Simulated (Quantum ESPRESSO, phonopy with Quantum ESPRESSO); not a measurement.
# BaO (Fm-3m): a volume series of phonon spectra

Which modes of BaO drive its thermal expansion?

Calculated with Quantum ESPRESSO 7.5; DFT LDA, scalar-relativistic, plane waves, GBRV ultrasoft pseudopotentials.

Report form: the programs' logs are mostly left out.

The database entry behind the starting cell differs from later determinations by our own check (about 0.7 % short), so it need not match the best structure at ambient conditions.

## (1) The structure

Symmetry: Fm-3m, No. 225, cubic system. The conventional cell has a = 5.500 Å, b = 5.500 Å, c = 5.500 Å, α = 90.00°, β = 90.00°, γ = 90.00°. Ba has 6 O at 2.75 Å nearest. Nearest to O lie 6 Ba at 2.75 Å. Farther neighbours and most contacts between anions are not listed.

## (2) A first coarse run

A cheap single point shows whether the cell is a metal or an insulator and how far it is from rest; that sets the k-mesh and the occupations of what follows.

File probe.in:

```
&CONTROL
  calculation = 'scf'
  prefix      = 'x'
  outdir      = './tmp'
  pseudo_dir  = './pseudo'
  tprnfor     = .true.
  tstress     = .true.
  verbosity   = 'high'
/
&SYSTEM
  ibrav       = 0
  nat         = 2
  ntyp        = 2
  ecutwfc     = 45.0
  ecutrho     = 270.0
  occupations = 'smearing'
  smearing    = 'gaussian'
  degauss     = 0.01
/
&ELECTRONS
  conv_thr         = 1.0d-07
  mixing_beta      = 0.7
  electron_maxstep = 100
/
ATOMIC_SPECIES
 Ba    137.3270  Ba.upf
 O      15.9990  O.upf
CELL_PARAMETERS angstrom
     0.000000000    2.750000000    2.750000000
     2.750000000    0.000000000    2.750000000
     2.750000000    2.750000000    0.000000000
ATOMIC_POSITIONS crystal
 Ba     0.000000000   0.000000000   0.000000000
 O      0.500000000   0.500000000   0.500000000
K_POINTS automatic
 6 6 6 0 0 0
```

Launch:

```bash
> OMP_NUM_THREADS=1 mpirun -n 8 pw.x -nk 8 -in probe.in > probe.out
```

Run time: 2.2 s. Hardware: 8 MPI ranks of Arm Neoverse V1, shared host; 17 s of CPU time.

Numbers from this step:

```yaml
volume_per_atom: 20.80 Å³
pressure: -1.843 GPa
gap_on_the_k_mesh: 1.822 eV
```

The start is under -1.8 GPa at this level and looks like an insulator or semiconductor on this mesh.

## (3) Finding the static equilibrium

Phonons are second derivatives about a minimum, so cell and atoms are relaxed first, inside the symmetry of the start.

File relax.in:

```
&CONTROL
  calculation   = 'vc-relax'
  prefix        = 'x'
  outdir        = './tmp'
  pseudo_dir    = './pseudo'
  tprnfor       = .true.
  tstress       = .true.
  forc_conv_thr = 2.0d-05
  etot_conv_thr = 1.0d-07
  nstep         = 40
/
&SYSTEM
  ibrav       = 0
  nat         = 2
  ntyp        = 2
  ecutwfc     = 45.0
  ecutrho     = 270.0
  occupations = 'fixed'
  nbnd        = 10
/
&ELECTRONS
  conv_thr         = 1.0d-11
  mixing_beta      = 0.7
  electron_maxstep = 100
/
&IONS
/
&CELL
  press_conv_thr = 0.1
/
ATOMIC_SPECIES
 Ba    137.3270  Ba.upf
 O      15.9990  O.upf
CELL_PARAMETERS angstrom
     0.000000000    2.750000000    2.750000000
     2.750000000    0.000000000    2.750000000
     2.750000000    2.750000000    0.000000000
ATOMIC_POSITIONS crystal
 Ba     0.000000000   0.000000000   0.000000000
 O      0.500000000   0.500000000   0.500000000
K_POINTS automatic
 8 8 8 0 0 0
```

Launch:

```bash
> OMP_NUM_THREADS=1 mpirun -n 8 pw.x -nk 8 -in relax.in > relax.out
```

Elapsed: 9.8 s, on 8 MPI ranks.

The steps of the relaxation:

| step | energy less that of the first step (eV) | largest force (eV/Å) | volume (Å³) |
| --- | --- | --- | --- |
| 1 | 0.0000 | 0.0000 | 41.59 |
| 2 | -0.0036 | 0.0000 | 41.20 |
| 3 | -0.0055 | 0.0000 | 40.63 |
| 4 | -0.0055 | 0.0000 | 40.66 |
| 5 | -0.0055 | 0.0000 | 40.66 |
| 6 | -0.0051 | 0.0000 | 40.66 |

| conventional cell, symmetrised | before | after | change |
| --- | --- | --- | --- |
| a (Å) | 5.500 | 5.458 | -0.8 % |
| b (Å) | 5.500 | 5.458 | -0.8 % |
| c (Å) | 5.500 | 5.458 | -0.8 % |
| volume (Å³/atom) | 20.80 | 20.33 | -2.3 % |

The relaxed structure:

```xyz
2
Lattice="0.0000 2.7292 2.7292 2.7292 0.0000 2.7292 2.7292 2.7292 0.0000" Properties=species:S:1:pos:R:3 pbc="T T T"
Ba    0.0000    0.0000    0.0000
O     2.7292    2.7292    2.7292
```

Numbers from this step:

```yaml
volume_per_atom: 20.33 Å³
pressure: 0.008 GPa
gap_on_the_k_mesh: 1.733 eV
```

After the last step pw.x solved the final cell once more on a basis chosen for it, which moves the energy without moving the atoms.

## (4) Ground state at this cell

A tight ground state at this cell gives the energy and pressure of this member.

File scf.in:

```
&CONTROL
  calculation = 'scf'
  prefix      = 'x'
  outdir      = './tmp'
  pseudo_dir  = './pseudo'
  tprnfor     = .true.
  tstress     = .true.
/
&SYSTEM
  ibrav       = 0
  nat         = 2
  ntyp        = 2
  ecutwfc     = 45.0
  ecutrho     = 270.0
  occupations = 'fixed'
  nbnd        = 10
/
&ELECTRONS
  conv_thr         = 1.0d-12
  mixing_beta      = 0.7
  electron_maxstep = 100
/
ATOMIC_SPECIES
 Ba    137.3270  Ba.upf
 O      15.9990  O.upf
CELL_PARAMETERS angstrom
     0.000000000    2.729157057    2.729157057
     2.729157057    0.000000000    2.729157057
     2.729157057    2.729157057    0.000000000
ATOMIC_POSITIONS crystal
 Ba     0.000000000   0.000000000   0.000000000
 O      0.500000000   0.500000000   0.500000000
K_POINTS automatic
 8 8 8 0 0 0
```

Launch:

```bash
> OMP_NUM_THREADS=1 mpirun -n 8 pw.x -nk 8 -in scf.in > scf.out
```

Wall time 3 s (8 MPI ranks).

On a basis chosen for the relaxed cell the pressure is 0.008 GPa, small enough for phonons.

## (5) Zone-centre response

In a polar crystal the Born charges and ε∞ give the long-range dipole term that a finite supercell misses.

File ph.in:

```
phonons
&INPUTPH
  prefix = 'x'
  outdir = './tmp'
  fildyn = 'x.dyn'
  tr2_ph = 1.0d-18
  epsil  = .true.
/
0.000000000 0.000000000 0.000000000
```

scf.in is that of step 4.

Launch:

```bash
> OMP_NUM_THREADS=1 mpirun -n 8 ph.x -nk 8 -in ph.in > ph.out
```

Wall time 36 s (8 MPI ranks).

Numbers from this step:

- Γ frequencies: -4.26, -4.26, -4.26, 105.5, 105.5, 105.5 cm⁻¹ (negative: imaginary)
- Γ symmetry: T_1u G_15 G_4- I, T_1u G_15 G_4- I, T_1u G_15 G_4- I, T_1u G_15 G_4- I, T_1u G_15 G_4- I, T_1u G_15 G_4- I

ε∞:

```
4.31 0.00 0.00
0.00 4.31 0.00
0.00 0.00 4.31
```

Born charge (rows field, columns displacement), before the sum rule (e), principal values of the symmetric part by kind of site:

| atom | atoms with these values | low | middle | high | mean |
| --- | --- | --- | --- | --- | --- |
| Ba1 | 1 | 2.80 | 2.80 | 2.80 | 2.80 |
| O2 | 1 | -2.80 | -2.80 | -2.80 | -2.80 |

In full for O2:

```
-2.80  0.00  0.00
 0.00 -2.80  0.00
 0.00  0.00 -2.80
```

The Born charges sum to zero within 0.0015 e; the rest is removed before use. Acoustic frequencies in this log differ from zero by the error of the sum rule, which ph.x does not impose.

## (6) Forces on a displaced cell

One atom (for the harmonic constants) or a pair of atoms (for the cubic ones) is moved by a few hundredths of an ångström; the forces on all atoms give a column of force constants. The threshold is tight because the forces are small.

System of this step: BaO. The structure is orthorhombic, space group Imm2 (No. 44). The conventional cell has a = 7.719 Å, b = 10.917 Å, c = 7.719 Å, α = 90.00°, β = 90.00°, γ = 90.00°. Nearest to Ba lie 6 O at 2.73 Å. Ba has 6 O at 2.73 to 2.74 Å nearest. Ba has 6 O at 2.72 to 2.73 Å nearest. Nearest to O lie 6 Ba at 2.72 to 2.74 Å. Nearest to O lie 6 Ba at 2.73 Å. Farther neighbours and most contacts between anions are not listed.

File disp-00002.in:

```
&CONTROL
  calculation = 'scf'
  prefix      = 'x'
  outdir      = './tmp'
  pseudo_dir  = './pseudo'
  tprnfor     = .true.
  disk_io     = 'none'
/
&SYSTEM
  ibrav       = 0
  nat         = 16
  ntyp        = 2
  ecutwfc     = 45.0
  ecutrho     = 270.0
  occupations = 'fixed'
  nbnd        = 66
/
&ELECTRONS
  conv_thr         = 1.0d-11
  mixing_beta      = 0.7
  electron_maxstep = 100
/
ATOMIC_SPECIES
 Ba    137.3270  Ba.upf
 O      15.9990  O.upf
CELL_PARAMETERS angstrom
     0.000000000    5.458314114    5.458314114
     5.458314114    0.000000000    5.458314114
     5.458314114    5.458314114    0.000000000
ATOMIC_POSITIONS crystal
 Ba     0.000000000   0.000000000   0.000000000
 Ba     0.500000000   0.000000000   0.000000000
 Ba     0.000000000   0.500000000   0.000000000
 Ba     0.500000000   0.500000000   0.000000000
 Ba     0.000000000   0.000000000   0.500000000
 Ba     0.500000000   0.000000000   0.500000000
 Ba     0.000000000   0.500000000   0.500000000
 Ba     0.500000000   0.500000000   0.500000000
 O      0.252590935   0.250000000   0.250000000
 O      0.750000000   0.250000000   0.250000000
 O      0.250000000   0.750000000   0.250000000
 O      0.750000000   0.750000000   0.250000000
 O      0.250000000   0.250000000   0.750000000
 O      0.750000000   0.250000000   0.750000000
 O      0.250000000   0.750000000   0.750000000
 O      0.750000000   0.750000000   0.750000000
K_POINTS automatic
 3 3 3 0 0 0
```

Launch:

```bash
> OMP_NUM_THREADS=1 mpirun -n 4 pw.x -nk 4 -in disp-00002.in > disp-00002.out
```

Run time: 81 s. Hardware: 4 MPI ranks; 5.4 min of CPU time.

At this level the gap is 1.73 eV on the k-mesh of the self-consistent run, which can miss the band edges.

## (7) A displaced supercell

disp-00001.in, as its differences from disp-00002.in of step 6:

```diff
@@ -30,3 +30,3 @@
 ATOMIC_POSITIONS crystal
- Ba     0.000000000   0.000000000   0.000000000
+ Ba     0.002590935   0.000000000   0.000000000
  Ba     0.500000000   0.000000000   0.000000000
@@ -38,3 +38,3 @@
  Ba     0.500000000   0.500000000   0.500000000
- O      0.252590935   0.250000000   0.250000000
+ O      0.250000000   0.250000000   0.250000000
  O      0.750000000   0.250000000   0.250000000
```

Launch:

```bash
> OMP_NUM_THREADS=1 mpirun -n 4 pw.x -nk 4 -in disp-00001.in > disp-00001.out
```

Run time: 82 s. Hardware: 4 MPI ranks.

## (8) Phonons, V/V0 1

This step: DFT LDA, scalar-relativistic, plane waves, GBRV ultrasoft pseudopotentials (phonopy with Quantum ESPRESSO 4.10.0 / 7.5).

Elapsed: 82 s, on 8 threads; 11 min of CPU time.

This step gave:

| Quantity | Value |
| --- | --- |
| point group | m-3m |
| highest frequency | 406 cm⁻¹ |
| Debye temperature from the second moment | 343 K |
| lowest frequency on the path | 0 cm⁻¹ |
| zero-point energy | 0.0605 eV/cell |
| Γ frequencies | 0, 0, 0, 105.0, 105.0, 105.0 cm⁻¹ (negative: imaginary) |

Phonopy, LO-TO term from ph.x's tensors. The phonon branches at the labelled points (cm⁻¹):

| point | branch 1 | branch 2 | branch 3 | branch 4 | branch 5 | branch 6 |
| --- | --- | --- | --- | --- | --- | --- |
| Γ | 0 | 0 | 0 | 105 | 105 | 406 |
| halfway | 65 | 65 | 108 | 179 | 179 | 338 |
| X | 75 | 75 | 132 | 132 | 137 | 168 |
| halfway | 76 | 93 | 136 | 141 | 163 | 177 |
| U | 73 | 115 | 128 | 162 | 201 | 230 |
| jump to K | 73 | 116 | 128 | 162 | 201 | 230 |
| halfway | 51 | 76 | 119 | 172 | 213 | 376 |
| Γ | 0 | 0 | 0 | 105 | 105 | 406 |
| halfway | 51 | 51 | 114 | 177 | 177 | 399 |
| L | 65 | 65 | 164 | 230 | 230 | 391 |
| halfway | 72 | 93 | 145 | 197 | 216 | 320 |
| W | 95 | 116 | 116 | 194 | 194 | 203 |
| halfway | 89 | 93 | 134 | 162 | 170 | 183 |
| X | 75 | 75 | 132 | 132 | 137 | 168 |

Harmonic. Thermo, by row:

| T (K) | F_vib (meV/atom) | S (J/mol-atom/K) | C_V (J/mol-atom/K) |
| --- | --- | --- | --- |
| 0 | 30.25 | 0 | 0 |
| 50 | 29.56 | 4.381 | 8.362 |
| 100 | 25.06 | 12.94 | 16.3 |
| 150 | 16.37 | 20.34 | 20.01 |
| 200 | 4.21 | 26.38 | 21.84 |
| 250 | -10.79 | 31.37 | 22.84 |
| 300 | -28.17 | 35.59 | 23.43 |
| 350 | -47.58 | 39.23 | 23.81 |
| 400 | -68.76 | 42.43 | 24.06 |
| 450 | -91.5 | 45.27 | 24.24 |
| 500 | -115.6 | 47.84 | 24.37 |
| 550 | -141 | 50.16 | 24.46 |
| 600 | -167.6 | 52.3 | 24.54 |
| 650 | -195.2 | 54.26 | 24.6 |
| 700 | -223.8 | 56.09 | 24.64 |
| 750 | -253.3 | 57.79 | 24.68 |
| 800 | -283.7 | 59.38 | 24.71 |
| 850 | -314.8 | 60.88 | 24.74 |
| 900 | -346.8 | 62.3 | 24.76 |
| 950 | -379.4 | 63.63 | 24.78 |
| 1000 | -412.7 | 64.91 | 24.79 |

The modes has structure finer than the step of the table below, so its rows give means over 10 cm⁻¹, whole bins alone (the curve runs from -10 to 428 cm⁻¹). Peaks (cm⁻¹: height): Ba 72.6: 0.0521, 133.2: 0.0452; O 177.2: 0.0381, 204.7: 0.0315, 218.5: 0.0282, 375.4: 0.00787.

Phonopy on the run's constants, 17x17x17 mesh, Gaussian sigma 3.1 cm⁻¹. Table of modes by wavenumber; means over each step; values in 1/cm⁻¹/cell:

| wavenumber (cm⁻¹) | Ba | O |
| --- | --- | --- |
| 0 | 4.6e-5 | 5.5e-6 |
| 10 | 8.2e-5 | 7.6e-6 |
| 20 | 6.0e-4 | 4.6e-5 |
| 30 | 0.00205 | 9.8e-5 |
| 40 | 0.00509 | 1.0e-4 |
| 50 | 0.0132 | 1.5e-4 |
| 60 | 0.0305 | 2.4e-4 |
| 70 | 0.0497 | 7.9e-4 |
| 80 | 0.0419 | 0.00121 |
| 90 | 0.0268 | 5.7e-4 |
| 100 | 0.0202 | 4.6e-4 |
| 110 | 0.0158 | 8.5e-4 |
| 120 | 0.0133 | 0.00111 |
| 130 | 0.0350 | 0.00284 |
| 140 | 0.0256 | 0.00440 |
| 150 | 0.0108 | 0.00774 |
| 160 | 0.00423 | 0.0123 |
| 170 | 6.9e-4 | 0.0247 |
| 180 | 5.1e-4 | 0.0361 |
| 190 | 3.7e-4 | 0.0322 |
| 200 | 2.4e-4 | 0.0259 |
| 210 | 2.3e-4 | 0.0257 |
| 220 | 2.3e-4 | 0.0261 |
| 230 | 9.7e-5 | 0.0118 |
| 240 | 4.7e-5 | 0.00350 |
| 250 | 5.1e-5 | 0.00293 |
| 260 | 4.3e-5 | 0.00384 |
| 270 | 6.7e-5 | 0.00408 |
| 280 | 5.7e-5 | 0.00337 |
| 290 | 8.1e-5 | 0.00455 |
| 300 | 8.1e-5 | 0.00468 |
| 310 | 1.1e-4 | 0.00451 |
| 320 | 9.9e-5 | 0.00467 |
| 330 | 1.4e-4 | 0.00598 |
| 340 | 1.4e-4 | 0.00477 |
| 350 | 1.8e-4 | 0.00638 |
| 360 | 2.0e-4 | 0.00602 |
| 370 | 2.4e-4 | 0.00677 |
| 380 | 3.1e-4 | 0.00720 |
| 390 | 3.8e-4 | 0.00711 |
| 400 | 3.2e-4 | 0.00385 |
| 410 | 5.0e-5 | 4.6e-4 |
| 420 | 0 | 8.5e-7 |

No LO-TO term. Modes at Γ, with each element's share of the kinetic energy:

| mode | frequency (cm⁻¹) | symmetry | Ba % | O % |
| --- | --- | --- | --- | --- |
| 1 | 0.0 | T1u | 90 | 10 |
| 2 | 0.0 | T1u | 90 | 10 |
| 3 | 0.0 | T1u | 90 | 10 |
| 4 | 105.0 | T1u | 10 | 90 |
| 5 | 105.0 | T1u | 10 | 90 |
| 6 | 105.0 | T1u | 10 | 90 |

Displacements in mode 5 (105.0 cm⁻¹), the largest set to 1:
```
Ba1 -0.01 -0.12  0.05
O2   0.05  1.00 -0.43
```

No mode is imaginary beyond numerical noise along the path.

The time given is that of the 2 pw.x runs on displaced cells behind this step, not all of which are shown.

## (9) Ground state at this cell, V/V0 1.015

This step: DFT LDA, scalar-relativistic, plane waves, GBRV ultrasoft pseudopotentials (Quantum ESPRESSO 7.5).

System of this step: BaO. The structure is cubic, space group Fm-3m (No. 225). The conventional cell has a = 5.485 Å, b = 5.485 Å, c = 5.485 Å, α = 90.00°, β = 90.00°, γ = 90.00°. Nearest to Ba lie 6 O at 2.74 Å. O has 6 Ba at 2.74 Å nearest. Farther neighbours and most contacts between anions are not listed.

Changes to scf.in since step 5:

```diff
@@ -26,5 +26,5 @@
 CELL_PARAMETERS angstrom
-     0.000000000    2.729157057    2.729157057
-     2.729157057    0.000000000    2.729157057
-     2.729157057    2.729157057    0.000000000
+     0.000000000    2.742735176    2.742735176
+     2.742735176    0.000000000    2.742735176
+     2.742735176    2.742735176    0.000000000
 ATOMIC_POSITIONS crystal
```

Launch:

```bash
> OMP_NUM_THREADS=1 mpirun -n 8 pw.x -nk 8 -in scf.in > scf.out
```

Elapsed: 3.1 s, on 8 MPI ranks; 24 s of CPU time.

At this level the gap is 1.79 eV on the k-mesh of the self-consistent run, which can miss the band edges.

## (10) Born charges and dielectric tensor

ph.in is that of step 5.

scf.in is that of step 9.

Launch:

```bash
> OMP_NUM_THREADS=1 mpirun -n 8 ph.x -nk 8 -in ph.in > ph.out
```

Elapsed: 35 s, on 8 MPI ranks.

The Born charges sum to zero within 0.0015 e; the rest is removed before use. Acoustic frequencies in this log differ from zero by the error of the sum rule, which ph.x does not impose.

## (11) Forces on a displaced cell

System of this step: BaO. Symmetry: Imm2, No. 44, orthorhombic system. Conventional cell: a = 7.758 Å, b = 10.971 Å, c = 7.758 Å, α = 90.00°, β = 90.00°, γ = 90.00°. Ba has 6 O at 2.73 to 2.76 Å nearest. Nearest to Ba lie 6 O at 2.74 Å. Ba has 6 O at 2.74 Å nearest. O has 6 Ba at 2.74 Å nearest. Farther neighbours and most contacts between anions are not listed.

Changes to disp-00001.in since step 7:

```diff
@@ -26,7 +26,7 @@
 CELL_PARAMETERS angstrom
-     0.000000000    5.458314114    5.458314114
-     5.458314114    0.000000000    5.458314114
-     5.458314114    5.458314114    0.000000000
+     0.000000000    5.485470353    5.485470353
+     5.485470353    0.000000000    5.485470353
+     5.485470353    5.485470353    0.000000000
 ATOMIC_POSITIONS crystal
- Ba     0.002590935   0.000000000   0.000000000
+ Ba     0.002578108   0.000000000   0.000000000
  Ba     0.500000000   0.000000000   0.000000000
```

Launch:

```bash
> OMP_NUM_THREADS=1 mpirun -n 4 pw.x -nk 4 -in disp-00001.in > disp-00001.out
```

Run time: 96 s. Hardware: 4 MPI ranks; 6.4 min of CPU time.

## (12) Lattice dynamics at this volume, V/V0 1.015

This step: DFT LDA, scalar-relativistic, plane waves, GBRV ultrasoft pseudopotentials (phonopy with Quantum ESPRESSO 4.10.0 / 7.5).

It took 97 s on 8 threads.

Phonopy, LO-TO term from ph.x's tensors. Phonon branches along the path, in cm⁻¹:

| point | branch 1 | branch 2 | branch 3 | branch 4 | branch 5 | branch 6 |
| --- | --- | --- | --- | --- | --- | --- |
| Γ | 0 | 0 | 0 | 96 | 96 | 399 |
| halfway | 65 | 65 | 104 | 172 | 172 | 334 |
| X | 79 | 79 | 124 | 124 | 130 | 172 |
| halfway | 78 | 93 | 130 | 133 | 157 | 179 |
| U | 73 | 113 | 125 | 154 | 198 | 225 |
| jump to K | 73 | 113 | 125 | 154 | 198 | 225 |
| halfway | 48 | 76 | 117 | 165 | 206 | 369 |
| Γ | 0 | 0 | 0 | 96 | 96 | 399 |
| halfway | 48 | 48 | 112 | 170 | 170 | 392 |
| L | 62 | 62 | 161 | 222 | 222 | 384 |
| halfway | 70 | 91 | 142 | 190 | 210 | 315 |
| W | 92 | 115 | 115 | 190 | 190 | 197 |
| halfway | 88 | 93 | 129 | 155 | 163 | 183 |
| X | 79 | 79 | 124 | 124 | 130 | 172 |

No mode is imaginary beyond numerical noise along the path. The highest zone-centre mode (no LO–TO term) moved by -8.9 % for a volume change of +1.5 %.

The time given is that of the 2 pw.x runs on displaced cells behind this step, not all of which are shown.

## (13) Self-consistent run, V/V0 0.985

This step: DFT LDA, scalar-relativistic, plane waves, GBRV ultrasoft pseudopotentials (Quantum ESPRESSO 7.5).

System of this step: BaO. It takes space group Fm-3m (No. 225, cubic). The conventional cell has a = 5.431 Å, b = 5.431 Å, c = 5.431 Å, α = 90.00°, β = 90.00°, γ = 90.00°. Nearest to Ba lie 6 O at 2.72 Å. Nearest to O lie 6 Ba at 2.72 Å. Farther neighbours and most contacts between anions are not listed.

Changes to scf.in since step 10:

```diff
@@ -26,5 +26,5 @@
 CELL_PARAMETERS angstrom
-     0.000000000    2.742735176    2.742735176
-     2.742735176    0.000000000    2.742735176
-     2.742735176    2.742735176    0.000000000
+     0.000000000    2.715442468    2.715442468
+     2.715442468    0.000000000    2.715442468
+     2.715442468    2.715442468    0.000000000
 ATOMIC_POSITIONS crystal
```

Launch:

```bash
> OMP_NUM_THREADS=1 mpirun -n 8 pw.x -nk 8 -in scf.in > scf.out
```

The job ended after 3.5 s (8 MPI ranks).

The run ends at a pressure of 1.36 GPa.

## (14) Born charges and dielectric tensor

ph.in is that of step 10.

scf.in is that of step 13.

Launch:

```bash
> OMP_NUM_THREADS=1 mpirun -n 8 ph.x -nk 8 -in ph.in > ph.out
```

Wall time 36 s (8 MPI ranks); 4.7 min of CPU time.

ε∞:

```
4.33 0.00 0.00
0.00 4.33 0.00
0.00 0.00 4.33
```

The Born charges sum to zero within 0.0015 e; the rest is removed before use. Acoustic frequencies in this log differ from zero by the error of the sum rule, which ph.x does not impose.

## (15) A displaced supercell

System of this step: BaO. Symmetry: Imm2, No. 44, orthorhombic system. The conventional cell has a = 7.680 Å, b = 10.862 Å, c = 7.680 Å, α = 90.00°, β = 90.00°, γ = 90.00°. Nearest to Ba lie 6 O at 2.70 to 2.73 Å. Ba has 6 O at 2.72 Å nearest. Nearest to Ba lie 6 O at 2.72 Å. Nearest to O lie 6 Ba at 2.72 Å. Farther neighbours and most contacts between anions are not listed.

Changes to disp-00001.in since step 11:

```diff
@@ -26,7 +26,7 @@
 CELL_PARAMETERS angstrom
-     0.000000000    5.485470353    5.485470353
-     5.485470353    0.000000000    5.485470353
-     5.485470353    5.485470353    0.000000000
+     0.000000000    5.430884937    5.430884937
+     5.430884937    0.000000000    5.430884937
+     5.430884937    5.430884937    0.000000000
 ATOMIC_POSITIONS crystal
- Ba     0.002578108   0.000000000   0.000000000
+ Ba     0.002604020   0.000000000   0.000000000
  Ba     0.500000000   0.000000000   0.000000000
```

Launch:

```bash
> OMP_NUM_THREADS=1 mpirun -n 4 pw.x -nk 4 -in disp-00001.in > disp-00001.out
```

It took 87 s on 4 MPI ranks.

## (16) Phonons, V/V0 0.985

This step: DFT LDA, scalar-relativistic, plane waves, GBRV ultrasoft pseudopotentials (phonopy with Quantum ESPRESSO 4.10.0 / 7.5).

The job ended after 98 s (8 threads).

No mode is imaginary beyond numerical noise along the path. The highest zone-centre mode (no LO–TO term) moved by +8.4 % for a volume change of -1.5 %.

The time given is that of the 2 pw.x runs on displaced cells behind this step, not all of which are shown.

(Continued in part 2 of 2.)

[Logs are printed without paths, hosts, clocks, repeated set-up lines and the standing remarks that a program may print on its own settings, such as how far it seeks lower states.]

[Hosts, paths, dates, database ids (printed as entryN), source tags and the programs' standing remarks are cut or masked in the printed files.]

[A step with changed settings may run another functional than the one named; its input shows which.]

[Pressures of single members of a volume series are the stress at the run's cutoff; with an incomplete basis they can lie off −dE/dV of the same runs, and they are not shown converged.]
